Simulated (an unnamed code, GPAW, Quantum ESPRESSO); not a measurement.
# Monolayer T-VSe2: surface electronic structure, part 3 of 8

Aim: the bands that angle-resolved photoemission would see on monolayer T-VSe2, and the vacuum level. The plain 1×1 cell leaves out the charge-density wave that the real sheet forms.

unnamed code, Quantum ESPRESSO 7.5 and GPAW 26.7.0; DFT, PBEsol, plane-wave PAW, default files, scalar-relativistic (the session's first sound run).

So far, work function, upper face (eV): step 2 (relaxation) 5.11; step 3 (layer-resolved bands, DOS and potential) 5.08.

### 4. With LDA

This step: DFT, LDA, plane-wave PAW, default files, scalar-relativistic (unnamed code).

The run is repeated with LDA on the same cell, to see how much the levels hang on the functional.

input.yaml reads:

```yaml
crystal:
  lattice:
    - [3.3550000002, 0.0, 0.0]
    - [-1.6775000001, 2.9055152298, 0.0]
    - [0.0, 0.0, 18.067]
  atoms:
    - { symbol: Se, position: [0.3333333333, 0.6666666667, 0.5853109631] }
    - { symbol: V, position: [0.0, 0.0, 0.5], spin: 2.0 }
    - { symbol: Se, position: [0.6666666667, 0.3333333333, 0.4146890369] }
magnetization:
  spin_polarized: true
kpoints:
  mp_grid: { grid: [12, 12, 1] }
scf:
  occupations: { method: fermi_dirac, width: 0.02 }
  n_extra_bands: 8
hamiltonian:
  xc: lda
  pseudopotentials: { kind: paw }
output:
  forces: true
  write_potential: true
  volumetric_format: []
  eigenstates:
    kpoints:
      - [0.33333333, 0.33333333, 0.0]
      - [0.31666667, 0.31666667, 0.0]
      - [0.3, 0.3, 0.0]
      - [0.28333333, 0.28333333, 0.0]
      - [0.26666667, 0.26666667, 0.0]
      - [0.25, 0.25, 0.0]
      # [... 40 more points ...]
      - [0.36666667, 0.26666667, 0.0]
      - [0.35, 0.3, 0.0]
    e_range: [-8.0, 6.0]
    unfold:
      supercell_matrix: [[1, 0, 0], [0, 1, 0], [0, 0, 1]]
      layers:
        axis: 3
        edges: [0.193291, 0.436017, 0.46679, 0.53321, 0.563983, 0.806709]
```

Run with:

```bash
dft run input.yaml --threads 4 --pin off --max-ram 12288MiB --backend cpu --events-out ev --progress --plain --runs-dir out
```

Numbers of over 12 decimals in the logs are rounded to 6 here.

Log:

```text
[...]
Crystal: 3 atoms, lattice volume = 176.117 Å³
Basis set: ecut = 420 eV, 3493 PW (Γ)
Bands: 31, of which v1, the nominal top of the filled ones, is band 23 counted from 1 (22 counted from 0)
Symmetry: 12 space group operations
[...]
k-points: 19 of 144
[...]
Starting moments: Σ|m| = 2 μB on 1 of 3 sites
[...]
SCF iter   1: F=—  HF=-13630.098404 eV  |F-HF|=—  |Δ(HF+E_count)|=         —  Δρ=4.67e-2 (↑4.67e-2 ↓2.47e-2)  dr2=1.95e0  dr2_m=1.86e0  M=0.273 μB ∫|m|=0.401 μB  β_m=0.30  ethr=3.10e-3  ⟨swp⟩=8.7  Hψ=5790  notcnv=0
[...]
SCF iter  13: F=-13628.921032 eV  HF=-13628.921032 eV  |F-HF|=2.91e-11  |Δ(HF+E_count)|=   2.51e-9  Δρ=3.74e-8 (↑3.74e-8 ↓1.48e-8)  dr2=2.82e-12  dr2_m=9.60e-13  M=0.281 μB ∫|m|=0.385 μB  ethr=1.00e-12  ⟨swp⟩=5.7  Hψ=5093  notcnv=0
SCF 1 converged in 13 iterations: F = -13628.921032 eV  dr2 = 2.82e-12
[...]
SCF converged after 13 iterations
Magnetization: 0.2809 μB (22.6404 up, 22.3596 down)
Absolute magnetization: 0.3828 μB (∫|ρ↑−ρ↓|, with the PAW one-centre terms)
[...]
Per-site moments (μB) at R_I (Å): [(-0.017036, 1.021107), (0.276550, 1.021107), (-0.017036, 1.021107)]
Free energy (F): -13628.921032 eV
[...]
Internal energy: -13628.918199 eV  (E = F + TS)
E sigma→0 (E₀):  -13628.919615 eV
Entropy (-TS):   -0.002833 eV (-0.944 meV/atom)
Fermi energy:    0.020040 eV
[...]
--- Forces (eV/Å), atoms counted from 1 ---
  atom   1  Se    -0.00000000    -0.00000000    -0.26301973
  atom   2  V      0.00000000     0.00000000     0.00000000
  atom   3  Se     0.00000000     0.00000000     0.26301973
  max |Σ_I F_I| component: 4.63e-18 eV/Å
--- Band table (eV; the first three rows and the last of 38) ---
  k-point 0 ↑: bands = [... 19 lower, -1.8483, -0.2003, -0.2003, 0.0334, 0.8762, 0.8762, 3.4059, 3.4059, ... 4 higher]
  k-point 1 ↑: bands = [... 19 lower, -1.5324, -0.6005, -0.4092, -0.0571, 0.8256, 1.0086, 2.9230, 3.3073, ... 4 higher]
  k-point 2 ↑: bands = [... 19 lower, -1.7935, -1.2136, -0.7727, -0.1769, 0.8595, 1.1428, 2.2284, 3.1320, ... 4 higher]
  k-point 18 ↓: bands = [... 19 lower, -3.1604, -2.5613, -2.5613, 0.8606, 1.0113, 1.0113, 2.5940, 2.5940, ... 4 higher]
```

The job ended after 16 s (4 threads of Intel Xeon at 2.70GHz, shared host; peak memory 0.61 GiB).

Numbers from this step:

* free energy: -13628.9210 eV
* energy at zero smearing: -13628.9196 eV
* smearing term TS: 0.002833 eV
* Fermi energy: 0.02004 eV
* magnetization: 0.2809 μB
* absolute magnetization: 0.3828 μB
* site moments: -0.01704, 0.2765, -0.01704 μB
* work function, upper face: 5.346 eV
* work function, lower face: 5.346 eV

A(k,E), total, spin up over k along the path and E. Zero: Fermi level.

Values in eV⁻¹, 12 rows by 16 columns, each cell a mean:
```
1.7 1.1 1.1 1.7 1.6 0.6 0.1 0.2 1.1 1.1 1.0 0.1 0.1 0.7 1.1 1.6
0.3 0.5 1.1 1.2 1.0 1.1 0.5 0.7 1.2 1.3 1.1 1.0 0.9 1.0 0.5 0.3
3.2 2.8 2.2 1.4 1.4 1.4 1.9 1.7 1.1 1.1 1.2 1.2 1.2 1.4 2.6 3.4
0.1 0.1 0.3 1.0 1.3 2.5 2.8 2.9 1.8 1.2 1.1 1.1 0.9 1.0 0.2 0.1
0.0 0.1 0.4 1.1 2.3 2.0 0.3 1.1 2.0 2.0 1.6 1.3 1.3 0.5 0.1 0.0
0.6 1.2 1.2 2.0 1.7 1.2 2.8 1.7 1.6 1.3 1.8 1.8 1.6 1.9 1.3 0.6
2.9 2.4 2.3 0.8 0.9 1.2 0.5 1.0 0.8 0.8 0.3 1.4 1.9 2.2 2.7 2.9
0.8 0.9 1.2 2.3 0.9 0.1 0.0 0.0 0.4 1.5 1.8 0.4 0.1 0.1 0.6 0.8
2.7 2.1 1.7 0.4 1.0 0.9 0.7 0.8 1.2 0.8 1.3 1.3 1.0 1.1 1.3 2.9
0.1 0.1 0.0 0.0 0.0 0.2 0.5 0.3 0.1 0.0 0.1 1.0 1.1 1.1 0.8 0.1
0.0 0.0 0.0 0.0 0.0 0.0 0.0 0.0 0.0 0.0 0.0 0.0 0.1 0.0 0.0 0.0
0.0 0.0 0.0 0.0 0.0 0.0 0.0 0.0 0.0 0.0 0.0 0.0 0.0 0.0 0.0 0.0
```
Columns: k along the path (Å⁻¹) from 0 to 2.95; rows upwards: E (eV) from -7.7 to 2.63.

Peaks of A(k,E) at the labelled points: for each region the eleven nearest the zero at most, each over 6 % of that point's highest, and the highest may be left out; weight and spread sum the levels within three half widths or 0.3 eV, so near peaks share levels. Peaks of the spectral function, the first 40 of 73 rows:

```
point  weight on  E (eV)  A (1/eV)  weight near the peak  rms spread of levels (eV)
    K      total    -4.5     33.26                     6                      0.021
    K      total   -3.18      12.7                     2                      0.005
    K      total    -2.6     20.71                     4                      0.024
    K      total    0.56     7.435                     4                      0.105
    K      total    0.78     15.95                     6                      0.148
    K      total    0.98     13.66                     5                        0.1
    K      total    2.44     14.33                     4                      0.067
    K      total    2.58     14.02                     4                      0.067
    K        top    -4.5     9.382                 1.697                      0.021
    K        top   -3.18      4.82                 0.765                      0.005
    K        top    -2.6     4.926                 0.948                      0.024
    K        top    0.78     1.141                  0.37                      0.128
    K        top       1     1.068                 0.348                      0.107
    K        top    2.44     1.917                  0.53                      0.067
    K        top    2.58     1.839                  0.53                      0.067
    K     middle    -4.5      5.84                 1.042                      0.019
    K     middle    -2.6     7.392                 1.435                      0.024
    K     middle    0.56     5.652                 3.001                      0.106
    K     middle    0.78     11.81                  4.48                      0.148
    K     middle    0.98     10.11                 3.715                        0.1
    K     middle    2.44     8.626                 2.418                      0.067
    K     middle    2.58     8.513                 2.418                      0.067
    Γ      total    -2.4     15.61                     4                      0.049
    Γ      total   -2.32     15.32                     4                      0.049
    Γ      total   -1.86     12.71                     2                          0
    Γ      total   -0.22     13.68                     5                      0.119
    Γ      total    0.02     19.75                     6                      0.166
    Γ      total    0.26     7.508                     4                      0.104
    Γ      total    0.84     24.42                     4                      0.007
    Γ        top   -5.14     2.619                 0.474                       0.02
    Γ        top    -2.4     1.937                 0.498                      0.049
    Γ        top   -2.32     1.965                 0.498                      0.049
    Γ        top   -1.86     3.938                 0.628                          0
    Γ        top    0.02     1.209                 0.358                      0.164
    Γ        top    0.26     0.918                 0.304                      0.121
    Γ        top    0.84     9.005                 1.483                      0.007
    Γ     middle   -5.14     4.261                 0.771                       0.02
    Γ     middle    -2.4     8.473                 2.163                      0.049
    Γ     middle   -2.32     8.148                 2.163                      0.049
    Γ     middle   -1.86     1.531                  0.22                          0
```

From the Fermi level. The planar mean, electrostatic potential by z:

z (Å), planar mean, electrostatic potential (eV) and a bar from the least value:
```
        0       5.35 ##############################
        1       5.35 ##############################
        2       5.35 ##############################
        3       5.35 ##############################
        4       5.34 ##############################
        5       5.32 ##############################
        6       4.74 #############################
        7      -2.91 ############
        8      -5.11 #######
        9      -8.39 
       10      -5.19 #######
       11      -3.33 ###########
       12       4.62 ############################
       13       5.31 ##############################
       14       5.34 ##############################
       15       5.35 ##############################
       16       5.35 ##############################
       17       5.35 ##############################
```

Levels are drawn here with a half width of 0.05 eV, so heights of A(k,E) don't compare between steps with other widths.

Side by side:

```csv
quantity,this run,base run,difference
"work function, upper face (eV)",5.3465,5.0826,0.264
"work function, lower face (eV)",5.3465,5.0826,0.264
```

One result that differs is the work function, upper face, 5.35 eV against 5.08 eV.

The cell carries a net spin moment of 0.28 μB and an absolute one of 0.38 μB.

### 5. With spin–orbit coupling

This step: DFT, PBEsol, plane-wave PAW, default files, with spin-orbit coupling (unnamed code).

Spin–orbit coupling splits and shifts levels of heavy atoms, so the bands are solved again with spinors.

input.yaml reads:

```yaml
crystal:
  lattice:
    - [3.3550000002, 0.0, 0.0]
    - [-1.6775000001, 2.9055152298, 0.0]
    - [0.0, 0.0, 18.067]
  atoms:
    - { symbol: Se, position: [0.3333333333, 0.6666666667, 0.5853109631] }
    - { symbol: V, position: [0.0, 0.0, 0.5], spin: 2.0, spin_axis: [0, 0, 1] }
    - { symbol: Se, position: [0.6666666667, 0.3333333333, 0.4146890369] }
magnetization:
  noncollinear: true
  spin_orbit: true
kpoints:
  mp_grid: { grid: [12, 12, 1] }
  band_path:
    path:
      - [0.3333333333333, 0.3333333333333, 0.0]
      - [0.0, 0.0, 0.0]
      - [0.5, 0.0, 0.0]
      - [0.3333333333333, 0.3333333333333, 0.0]
    npoints: 20
scf:
  occupations: { method: fermi_dirac, width: 0.02 }
  n_extra_bands: 16
hamiltonian:
  xc: pbesol
  pseudopotentials: { kind: paw_fr }
output:
  forces: true
  write_potential: true
  volumetric_format: []
  fatbands: true
```

Log:

```text
[...]
Crystal: 3 atoms, lattice volume = 176.117 Å³
Basis set: ecut = 420 eV, 3493 PW (Γ), exchange–correlation on 48×48×250 points (8 copies of the dense FFT grid, shifted against one another)
Bands: 61, of which v1, the nominal top of the filled ones, is band 45 counted from 1 (44 counted from 0)
Symmetry: 6 space group operations + 6 with time reversal
[...]
k-points: 19 of 144 (time reversal used)
Projection manifold: j_resolved (fully-relativistic pseudo-atomic orbitals)
[...]
Starting moments: Σ|m| = 2 μB on 1 of 3 sites
[...]
SCF iter   1: F=—  HF=-13736.360532 eV  |F-HF|=—  |Δ(HF+E_count)|=         —  Δρ=4.16e-2  dr2=1.65e0  dr2_m=6.98e-1  ethr=3.10e-3  |M|=9.99e-1 ∫|m|=1.48e0 μB  |m|>n=1.8e-1 m-floor=1.8e-1 τ_xc=8.3e-16 mc-row=1.8e-1  β_m=0.30  ⟨swp⟩=10.3  Hψ=6437  notcnv=0  defer=41
[...]
spin=Noncollinear: Resta preconditioning applied to the charge; magnetization (m_x, m_y, m_z) channels mix plain (no charge-response kernel on spin).
SCF iter   2: F=—  HF=-13736.165735 eV  |F-HF|=—  |Δ(HF+E_count)|=   1.95e-1  Δρ=3.33e-2  dr2=4.85e-1  dr2_m=4.47e-1  ethr=3.10e-3  |M|=9.39e-1 ∫|m|=1.38e0 μB  |m|>n=1.9e-1 m-floor=1.9e-1 τ_xc=3.4e-4 mc-row=1.9e-1  β_m=0.30  ⟨swp⟩=2.0  Hψ=1592  notcnv=0  defer=137
[...]
SCF iter   9: F=—  HF=-13736.170600 eV  |F-HF|=—  |Δ(HF+E_count)|=   3.52e-3  Δρ=7.02e-3  dr2=1.75e-5  dr2_m=1.99e-2  ethr=2.26e-7  |M|=7.76e-1 ∫|m|=1.12e0 μB  |m|>n=1.6e-1 m-floor=1.6e-1 τ_xc=8.1e-4 mc-row=1.6e-1 uncertified=242  β_m=0.30  ⟨swp⟩=2.3  Hψ=2031  notcnv=0  defer=141
[...]
spin-set hold released at iteration 9 (site moments contracting): the magnetisation degrees of freedom join the quasi-Newton model from the next iteration; the mixer history was flushed
SCF iter  10: F=—  HF=-13736.173136 eV  |F-HF|=—  |Δ(HF+E_count)|=   2.54e-3  Δρ=6.15e-3  dr2=1.76e-4  dr2_m=1.52e-2  ethr=3.88e-8  |M|=7.56e-1 ∫|m|=1.09e0 μB  |m|>n=1.5e-1 m-floor=1.5e-1 τ_xc=7.9e-4 mc-row=1.5e-1 uncertified=252  β_m=0.36  ⟨swp⟩=3.0  Hψ=2250  notcnv=0  defer=141
[...]
SCF iter  19: F=-13736.180354 eV  HF=-13736.180354 eV  |F-HF|=6.91e-10  |Δ(HF+E_count)|=   1.30e-9  Δρ=8.09e-7  dr2=1.03e-9  dr2_m=2.81e-10  ethr=1.80e-11  |M|=7.10e-1 ∫|m|=9.21e-1 μB  |m|>n=0.0e0 m-floor=0.0e0 τ_xc=6.5e-4 mc-row=0.0e0 uncertified=642  ⟨swp⟩=8.6  Hψ=6027  notcnv=0
SCF 1 converged in 19 iterations: F = -13736.180354 eV  dr2 = 1.03e-9
[...]
SCF converged after 19 iterations
Magnetization: |M| = 0.7101 μB,  M = (+0.0000, -0.0000, +0.7101) μB
Absolute magnetization: 0.9178 μB (∫|m|, with the PAW one-centre terms)
  site 0: m = (-0.0000, -0.0000, -0.0332) μB, |m| = 0.0332 μB  (R = 1.02 Å)
  site 1: m = (+0.0000, -0.0000, +0.6667) μB, |m| = 0.6667 μB  (R = 1.02 Å)
  site 2: m = (-0.0000, -0.0000, -0.0332) μB, |m| = 0.0332 μB  (R = 1.02 Å)
Free energy (F): -13736.180354 eV
[...]
Internal energy: -13736.178328 eV  (E = F + TS)
E sigma→0 (E₀):  -13736.179341 eV
Entropy (-TS):   -0.002027 eV (-0.676 meV/atom)
Fermi energy:    0.284592 eV
[...]
--- Forces (eV/Å), atoms counted from 1 ---
  atom   1  Se    -0.00000000    -0.00000000     0.02689887
  atom   2  V     -0.00000000    -0.00000000     0.00000000
  atom   3  Se     0.00000000     0.00000000    -0.02689887
  max |Σ_I F_I| component: 4.34e-19 eV/Å
--- Band table (eV; the first three rows and the last of 19) ---
  k-point 0: bands = [... 41 lower, -0.1797, 0.0670, 0.5063, 0.5064, 0.7424, 0.8792, 0.9240, 1.2276, ... 12 higher]
  k-point 1: bands = [... 41 lower, -0.3600, -0.1491, -0.0199, 0.1727, 0.6268, 0.9358, 1.2082, 1.2555, ... 12 higher]
  k-point 2: bands = [... 41 lower, -1.0098, -0.6793, -0.2957, -0.1423, 0.4948, 0.9529, 1.2944, 1.4466, ... 12 higher]
  k-point 18: bands = [... 41 lower, -2.4414, -2.3432, -2.3241, 0.6036, 0.8072, 0.8624, 1.3648, 1.4388, ... 12 higher]
```

Run time: 88 s. Hardware: 4 threads; peak memory 1.3 GiB.

This step gave:

* free energy: -13736.1804 eV
* energy at zero smearing: -13736.1793 eV
* smearing term TS: 0.002027 eV
* Fermi energy: 0.2846 eV
* magnetization: 0.7101 μB
* absolute magnetization: 0.9178 μB
* symmetry operations: 6
* work function, upper face: 5.077 eV
* work function, lower face: 5.077 eV

The electronic bands at the labelled points (eV, zero at the Fermi level; # counts the bands kept):

```csv
point,#8,#9,#10,#11,#12,#13,#14,#15
K,-2.73,-2.63,-2.61,0.32,0.52,0.58,1.08,1.15
halfway,-2.10,-1.36,-1.30,-0.27,0.41,0.57,0.83,0.99
Γ,-0.46,-0.22,0.22,0.22,0.46,0.59,0.64,0.94
halfway,-1.44,-1.17,-0.91,-0.65,-0.03,0.71,0.90,1.30
M,-2.28,-1.06,-1.05,-0.97,-0.40,0.40,0.85,1.11
halfway,-2.58,-2.36,-2.31,-0.07,0.46,0.52,0.73,1.20
K,-2.73,-2.63,-2.61,0.32,0.52,0.58,1.08,1.15
```

Side by side:

| quantity | this run | base run | difference |
| --- | --- | --- | --- |
| work function, upper face (eV) | 5.0772 | 5.0826 | -0.00540 |
| work function, lower face (eV) | 5.0772 | 5.0826 | -0.00540 |

Of the bands kept, 3 cross the Fermi level on this path (spinor bands, one electron each).

[end of part 3 of 8]

[Logs are printed without paths, hosts, clocks, repeated set-up lines and the standing remarks that a program may print on its own settings, such as how far it seeks lower states.]

[Hosts, paths, dates, database ids (printed as entryN), source tags and the programs' standing remarks are cut or masked in the printed files.]

[Maps of the electrostatic potential energy from the unnamed code leave out the sawtooth potential of an applied field or a dipole correction, so their vacuum need not be flat; work functions include it.]
